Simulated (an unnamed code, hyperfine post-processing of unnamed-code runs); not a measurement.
# Na2CoP2O7: isotropic lines and sites in a paramagnetic 31P spectrum

Calculated values: DFT, PBEsol+U, plane-wave PAW, default files (PAW set soft_2), collinear spin, scalar-relativistic (unnamed code), contact and point-dipole shifts scaled to 320 K with Θ = 0 K (a pure Curie law); spin-only moments, above the ordering temperature.

```cif
data_structure
_symmetry_space_group_name_H-M 'P 1'
_symmetry_Int_Tables_number 1
_cell_length_a 7.8710
_cell_length_b 7.8710
_cell_length_c 5.1485
_cell_angle_alpha 90.000
_cell_angle_beta 90.000
_cell_angle_gamma 90.000
_cell_volume 318.96
loop_
_atom_site_label
_atom_site_type_symbol
_atom_site_fract_x
_atom_site_fract_y
_atom_site_fract_z
_atom_site_occupancy
Co1 Co 0.50000 0.50000 0.00000 1
Co2 Co 0.00000 0.00000 0.00000 1
P3 P 0.13794 0.63794 0.93147 1
P4 P 0.63794 0.86206 0.06853 1
P5 P 0.86206 0.36206 0.93147 1
P6 P 0.36206 0.13794 0.06853 1
Na7 Na 0.33092 0.83092 0.50815 1
Na8 Na 0.83092 0.66908 0.49185 1
Na9 Na 0.66908 0.16908 0.50815 1
Na10 Na 0.16908 0.33092 0.49185 1
O11 O 0.30384 0.57996 0.79712 1
O12 O 0.80384 0.92004 0.20288 1
O13 O 0.69616 0.42004 0.79712 1
O14 O 0.19616 0.07996 0.20288 1
O15 O 0.42004 0.30384 0.20288 1
O16 O 0.92004 0.19616 0.79712 1
O17 O 0.57996 0.69616 0.20288 1
O18 O 0.07996 0.80384 0.79712 1
O19 O 0.13856 0.63856 0.22339 1
O20 O 0.63856 0.86144 0.77661 1
O21 O 0.86144 0.36144 0.22339 1
O22 O 0.36144 0.13856 0.77661 1
O23 O 0.50000 0.00000 0.18136 1
O24 O 0.00000 0.50000 0.81864 1
```

31P MAS at 9.4 T (162.2 MHz), 20 kHz, 320 K; contact and dipolar shift alone, no orbital or quadrupolar part; lines under 1.5 % of the strongest are left out. Lines of the NMR spectrum (strongest = 100):

```csv
position (ppm),intensity
3603.4,5.3
3726.7,19
3850.0,48
3973.4,94
4096.7,100
4220.0,75
4343.4,47
4466.7,51
4590.0,36
4713.4,36
4836.7,43
4960.0,41
5083.4,25
5206.7,12
5330.0,4.2
```

Q: Find the isotropic shifts among the lines and assign them to the P sites.

Sidebands are spaced by 123 ppm (the spinning rate over the resonance of 162.2 MHz). An isotropic line need not be the tallest: it is the area-weighted centre of its own family of sidebands, and the one that stays put when the rate is changed. Isotropic shifts: 4343 ppm for atom 3 and the 3 atoms equivalent to it (2 Co through links of 121° (2)), reduced anisotropy 886 ppm.

Measured cost: 48 s on 4 threads of Arm Neoverse V1, shared host (unnamed code, SCF and fields at the nuclei, PBEsol+U, spin-polarised, Na2CoP2O7, 24 atoms, k-mesh 3×3×5, cutoff 420 eV).

[Logs are printed without paths, hosts, clocks, repeated set-up lines and the standing remarks that a program may print on its own settings, such as how far it seeks lower states.]

[Hosts, paths, dates, database ids (printed as entryN), source tags and the programs' standing remarks are cut or masked in the printed files.]
